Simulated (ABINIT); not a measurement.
**Cs (Im-3m): phonons and their coupling to the electrons**

How strong is the electron-phonon coupling in Cs (Im-3m)?

Main program and level: ABINIT 10.8.3; DFT PBEsol, scalar-relativistic, plane waves, PseudoDojo norm-conserving pseudopotentials.

### Step 1. The starting structure

It takes space group Im-3m (No. 229, cubic). Conventional cell: a = 6.067 Å, b = 6.067 Å, c = 6.067 Å, α = 90.00°, β = 90.00°, γ = 90.00°.

Coordinates:

```cif
data_structure
_symmetry_space_group_name_H-M 'P 1'
_symmetry_Int_Tables_number 1
_cell_length_a 5.2542
_cell_length_b 5.2542
_cell_length_c 5.2542
_cell_angle_alpha 109.471
_cell_angle_beta 109.471
_cell_angle_gamma 109.471
_cell_volume 111.66
loop_
_atom_site_label
_atom_site_type_symbol
_atom_site_fract_x
_atom_site_fract_y
_atom_site_fract_z
_atom_site_occupancy
Cs1 Cs 0.00000 0.00000 0.00000 1
```

### Step 2. A probe with smearing

A first run with smearing and empty bands tells whether the crystal has a gap, which decides between fixed occupations and smearing later on.

File probe.abi:

```
# ground state
tolvrs 1.0d-08
prtden 1
prtwf 1

# basis, mesh and filling
ecut 19.0
ngkpt 4 4 4
nshiftk 1
shiftk 0.0 0.0 0.0
istwfk *1
occopt 7
tsmear 0.005
nband 10
nstep 100
diemac 9.0
prtebands 0
prtgsr 0

# cell and atoms
acell 3*1.0 Angstrom
rprim 
    -3.0335 3.0335 3.0335
    3.0335 -3.0335 3.0335
    3.0335 3.0335 -3.0335
ntypat 1
znucl 55
natom 1
typat 1
xred 
    0.0 0.0 0.0
pp_dirpath "./pseudo"
pseudos "Cs.upf"
```

The run is started by

```bash
OMP_NUM_THREADS=1 mpirun -n 4 abinit probe.abi > probe.log
```

Numbers of over 12 decimals in the logs are rounded to 6 here.

probe.abo, the main output file:

```text
[banners, grids, parts of the stress and lines that vanish by symmetry left out]
- input  file    -> probe.abi
- output file    -> probe.abo
- root for input  files -> probei
[...]
Symmetries : space group Im -3 m (#229); Bravais cI (body-center cubic)
[...]
mpw =        3043          nfft =       64000          nkpt =           8
[...]
== DATASET  1 ==================================================================
[...]
cutoff_energies: {ecut:  19.0, pawecutdg:  -1.0, }
[...]
ETOT  1  -23.364163062855    -2.336E+01 1.697E-02 7.777E-01
 ETOT  2  -23.369632712390    -5.470E-03 1.581E-04 6.716E-02
 ETOT  3  -23.369640703925    -7.992E-06 4.399E-05 3.408E-03
 ETOT  4  -23.369640836322    -1.324E-07 3.869E-05 3.969E-04
 ETOT  5  -23.369640850638    -1.432E-08 2.107E-05 3.814E-05
 ETOT  6  -23.369640854140    -3.502E-09 2.890E-05 1.390E-07
 ETOT  7  -23.369640854151    -1.160E-11 1.507E-05 1.233E-08
 ETOT  8  -23.369640854152    -9.237E-13 2.011E-05 6.513E-11
 At SCF step    8       vres2   =  6.51E-11 < tolvrs=  1.00E-08 =>converged.
[...]
sigma(1 1)=  1.25477745E-06  sigma(3 2)=  0.00000000E+00
  sigma(2 2)=  1.25477745E-06  sigma(3 1)=  0.00000000E+00
  sigma(3 3)=  1.25477745E-06  sigma(2 1)=  0.00000000E+00
[...]
convergence: {deltae: -9.237E-13, res2:  6.513E-11, residm:  2.011E-05, diffor: null, }
etotal    :  -2.33696409E+01
[...]
sigma(1 1)=  1.25477745E-06  sigma(3 2)=  0.00000000E+00
  sigma(2 2)=  1.25477745E-06  sigma(3 1)=  0.00000000E+00
  sigma(3 3)=  1.25477745E-06  sigma(2 1)=  0.00000000E+00
[...]
- sigma(1 1)=  3.69168272E-02  sigma(3 2)=  0.00000000E+00
- sigma(2 2)=  3.69168272E-02  sigma(3 1)=  0.00000000E+00
- sigma(3 3)=  3.69168272E-02  sigma(2 1)=  0.00000000E+00
[...]
fcart     -0.0000000000E+00 -0.0000000000E+00 -0.0000000000E+00
           strten      1.2547774517E-06  1.2547774517E-06  1.2547774517E-06
================================================================================

[key lines of the parts left out:]
pressure_GPa:  -3.6917E-02
```

The job ended after 3.7 s (4 MPI ranks of Intel Xeon Platinum 8488C (Sapphire Rapids), shared host; 14 s of CPU time).

Numbers from this step:

| Item | Value |
| --- | --- |
| volume per atom | 111.7 Å³ |
| pressure | -0.03692 GPa |
| gap on the k-mesh | 0 eV |

No gap opens on this mesh, so smearing is kept; the printed pressure holds the stress of the finite basis too.

### Step 3. Relaxation

The harmonic expansion needs vanishing forces, and a free crystal bears no stress, so cell and atoms are brought to rest. Stress is more sensitive to the basis than forces are: the last 3 Ha under the cutoff are smoothed with ecutsm, and the cutoff is raised above that of the later runs.

File relax.abi:

```
# relaxation
ionmov 2
optcell 2
dilatmx 1.08
ntime 40
tolmxf 1.0d-05
tolvrs 1.0d-14
prtwf 0
prtden 0
chksymtnons 0

# basis, mesh and filling
ecut 25.0
ecutsm 3.0
ngkpt 6 6 6
nshiftk 1
shiftk 0.0 0.0 0.0
istwfk *1
occopt 7
tsmear 0.01
nband 10
nstep 100
diemac 1000000.0
prtebands 0
prtgsr 0

# cell and atoms
acell 3*1.0 Angstrom
rprim 
    -3.0335 3.0335 3.0335
    3.0335 -3.0335 3.0335
    3.0335 3.0335 -3.0335
ntypat 1
znucl 55
natom 1
typat 1
xred 
    0.0 0.0 0.0
pp_dirpath "./pseudo"
pseudos "Cs.upf"
```

The run is started by

```bash
OMP_NUM_THREADS=1 mpirun -n 4 abinit relax.abi > relax.log
```

relax.abo, the main output file:

```text
[banners, grids, parts of the stress and lines that vanish by symmetry left out]
- input  file    -> relax.abi
- output file    -> relax.abo
- root for input  files -> relaxi
[...]
Symmetries : space group Im -3 m (#229); Bravais cI (body-center cubic)
[...]
mpw =        5721          nfft =      125000          nkpt =          16
[...]
== DATASET  1 ==================================================================
[...]
cutoff_energies: {ecut:  25.0, pawecutdg:  -1.0, }
[...]
ETOT  1  -23.367555110444    -2.337E+01 1.700E-02 1.154E+00
 ETOT  2  -23.371654790358    -4.100E-03 4.817E-04 5.079E-02
 ETOT  3  -23.371657134090    -2.344E-06 1.562E-04 1.521E-03
 ETOT  4  -23.371657250352    -1.163E-07 1.135E-04 3.563E-04
 ETOT  5  -23.371657259265    -8.912E-09 3.684E-05 5.913E-05
[...]
At SCF step   11       vres2   =  5.67E-15 < tolvrs=  1.00E-14 =>converged.
[...]
sigma(1 1)=  1.79785125E-06  sigma(3 2)=  0.00000000E+00
  sigma(2 2)=  1.79785125E-06  sigma(3 1)=  0.00000000E+00
  sigma(3 3)=  1.79785125E-06  sigma(2 1)=  0.00000000E+00
[...]
convergence: {deltae: -5.400E-13, res2:  5.668E-15, residm:  2.499E-05, diffor: null, }
etotal    :  -2.33716573E+01
[...]
ETOT  1  -23.371657449841    -2.337E+01 2.718E-05 5.356E-04
[...]
At SCF step    9       vres2   =  2.12E-16 < tolvrs=  1.00E-14 =>converged.
[...]
sigma(1 1)=  1.78765827E-06  sigma(3 2)=  0.00000000E+00
  sigma(2 2)=  1.78765827E-06  sigma(3 1)=  0.00000000E+00
  sigma(3 3)=  1.78765827E-06  sigma(2 1)=  0.00000000E+00
[...]
convergence: {deltae: -2.203E-12, res2:  2.123E-16, residm:  1.647E-05, diffor: null, }
etotal    :  -2.33716575E+01
[...]
ETOT  1  -23.370839465532    -2.337E+01 1.766E-02 1.521E+01
[...]
ETOT 11  -23.371675809003    -7.105E-14 1.223E-05 1.665E-14
 ETOT 12  -23.371675809002     4.619E-13 8.374E-05 5.245E-16
 At SCF step   12       vres2   =  5.25E-16 < tolvrs=  1.00E-14 =>converged.
[...]
sigma(1 1)= -4.53890164E-08  sigma(3 2)=  0.00000000E+00
  sigma(2 2)= -4.53890164E-08  sigma(3 1)=  0.00000000E+00
  sigma(3 3)= -4.53890164E-08  sigma(2 1)=  0.00000000E+00
[...]
convergence: {deltae:  4.619E-13, res2:  5.245E-16, residm:  8.374E-05, diffor: null, }
etotal    :  -2.33716758E+01
[...]
At Broyd/MD step   3, gradients are converged :
[...]
sigma(1 1)= -4.53890164E-08  sigma(3 2)=  0.00000000E+00
  sigma(2 2)= -4.53890164E-08  sigma(3 1)=  0.00000000E+00
  sigma(3 3)= -4.53890164E-08  sigma(2 1)=  0.00000000E+00
[...]
- sigma(1 1)= -1.33539097E-03  sigma(3 2)=  0.00000000E+00
- sigma(2 2)= -1.33539097E-03  sigma(3 1)=  0.00000000E+00
- sigma(3 3)= -1.33539097E-03  sigma(2 1)=  0.00000000E+00
[...]
fcart     -0.0000000000E+00 -0.0000000000E+00 -0.0000000000E+00
           strten     -4.5389016354E-08 -4.5389016354E-08 -4.5389016354E-08
================================================================================

[key lines of the parts left out:]
pressure_GPa:   1.3354E-03
Total energy (etotal) [Ha]= -2.33716758090025E+01
```

It took 24 s on 4 MPI ranks.

Step by step:

```
step  energy less that of the first step (eV)  largest force (eV/Å)  volume (Å³)
   1                                   0.0000                0.0000       111.66
   2                                   0.0000                0.0000       111.64
   3                                  -0.0005                0.0000       108.59
```

```
conventional cell, symmetrised  before   after  change
                         a (Å)   6.067   6.011  -0.9 %
                         b (Å)   6.067   6.011  -0.9 %
                         c (Å)   6.067   6.011  -0.9 %
              volume (Å³/atom)  111.66  108.59  -2.7 %
```

The relaxed structure:

```cif
data_structure
_symmetry_space_group_name_H-M 'P 1'
_symmetry_Int_Tables_number 1
_cell_length_a 5.2056
_cell_length_b 5.2056
_cell_length_c 5.2056
_cell_angle_alpha 109.471
_cell_angle_beta 109.471
_cell_angle_gamma 109.471
_cell_volume 108.59
loop_
_atom_site_label
_atom_site_type_symbol
_atom_site_fract_x
_atom_site_fract_y
_atom_site_fract_z
_atom_site_occupancy
Cs1 Cs 0.00000 0.00000 0.00000 1
```

Read from the output:

- volume per atom: 108.6 Å³
- pressure: 0.001335 GPa

The volume changes by -2.7 % in this run and stands -2.7 % from the first cell.

### Step 4. Self-consistent run for the response

The response is built on these wavefunctions, so the potential is converged far more tightly than an energy would need. Smearing stays on, as the first look found no gap above 0.3 eV.

File gs.abi:

```
# ground state
tolvrs 1.0d-16
prtden 1
prtwf 1

# basis, mesh and filling
ecut 19.0
ngkpt 8 8 8
nshiftk 1
shiftk 0.0 0.0 0.0
istwfk *1
occopt 7
tsmear 0.01
nband 10
nstep 100
diemac 1000000.0
prtebands 0
prtgsr 0

# cell and atoms
acell 3*1.0 Angstrom
rprim 
    -3.005437946 3.005437946 3.005437946
    3.005437946 -3.005437946 3.005437946
    3.005437946 3.005437946 -3.005437946
ntypat 1
znucl 55
natom 1
typat 1
xred 
    0.0 0.0 0.0
pp_dirpath "./pseudo"
pseudos "Cs.upf"
```

The run is started by

```bash
OMP_NUM_THREADS=1 mpirun -n 4 abinit gs.abi > gs.log
```

gs.abo, the main output file:

```text
[banners, grids, parts of the stress and lines that vanish by symmetry left out]
- input  file    -> gs.abi
- output file    -> gs.abo
- root for input  files -> gsi
[...]
Symmetries : space group Im -3 m (#229); Bravais cI (body-center cubic)
[...]
mpw =        2916          nfft =       64000          nkpt =          29
[...]
== DATASET  1 ==================================================================
[...]
cutoff_energies: {ecut:  19.0, pawecutdg:  -1.0, }
[...]
ETOT  1  -23.367744434019    -2.337E+01 1.609E-02 6.164E-01
 ETOT  2  -23.371732746429    -3.988E-03 6.613E-04 1.929E-02
 ETOT  3  -23.371734204093    -1.458E-06 3.267E-04 5.038E-04
 ETOT  4  -23.371734265841    -6.175E-08 1.410E-04 9.350E-05
 ETOT  5  -23.371734269571    -3.731E-09 9.345E-05 1.649E-05
[...]
ETOT 11  -23.371734270537     1.041E-12 2.432E-05 2.551E-16
 ETOT 12  -23.371734270538    -5.826E-13 1.805E-05 5.514E-18
 At SCF step   12       vres2   =  5.51E-18 < tolvrs=  1.00E-16 =>converged.
[...]
sigma(1 1)=  1.81864971E-07  sigma(3 2)=  0.00000000E+00
  sigma(2 2)=  1.81864971E-07  sigma(3 1)=  0.00000000E+00
  sigma(3 3)=  1.81864971E-07  sigma(2 1)=  0.00000000E+00
[...]
convergence: {deltae: -5.826E-13, res2:  5.514E-18, residm:  1.805E-05, diffor: null, }
etotal    :  -2.33717343E+01
[...]
sigma(1 1)=  1.81864971E-07  sigma(3 2)=  0.00000000E+00
  sigma(2 2)=  1.81864971E-07  sigma(3 1)=  0.00000000E+00
  sigma(3 3)=  1.81864971E-07  sigma(2 1)=  0.00000000E+00
[...]
- sigma(1 1)=  5.35065219E-03  sigma(3 2)=  0.00000000E+00
- sigma(2 2)=  5.35065219E-03  sigma(3 1)=  0.00000000E+00
- sigma(3 3)=  5.35065219E-03  sigma(2 1)=  0.00000000E+00
[...]
fcart     -0.0000000000E+00 -0.0000000000E+00 -0.0000000000E+00
           strten      1.8186497131E-07  1.8186497131E-07  1.8186497131E-07
================================================================================

[key lines of the parts left out:]
pressure_GPa:  -5.3507E-03
```

Elapsed: 9.5 s, on 4 MPI ranks.

Read from the output:

- pressure: -0.005351 GPa

The cell stands at -0.0054 GPa, close enough for phonons.

(Part 1 of 5 ends here.)

[Host names and launcher messages were left out of these logs when they were recorded.]

[Logs are printed without paths, hosts, clocks, repeated set-up lines and the standing remarks that a program may print on its own settings, such as how far it seeks lower states.]

[Hosts, paths, dates, database ids (printed as entryN), source tags and the programs' standing remarks are cut or masked in the printed files.]
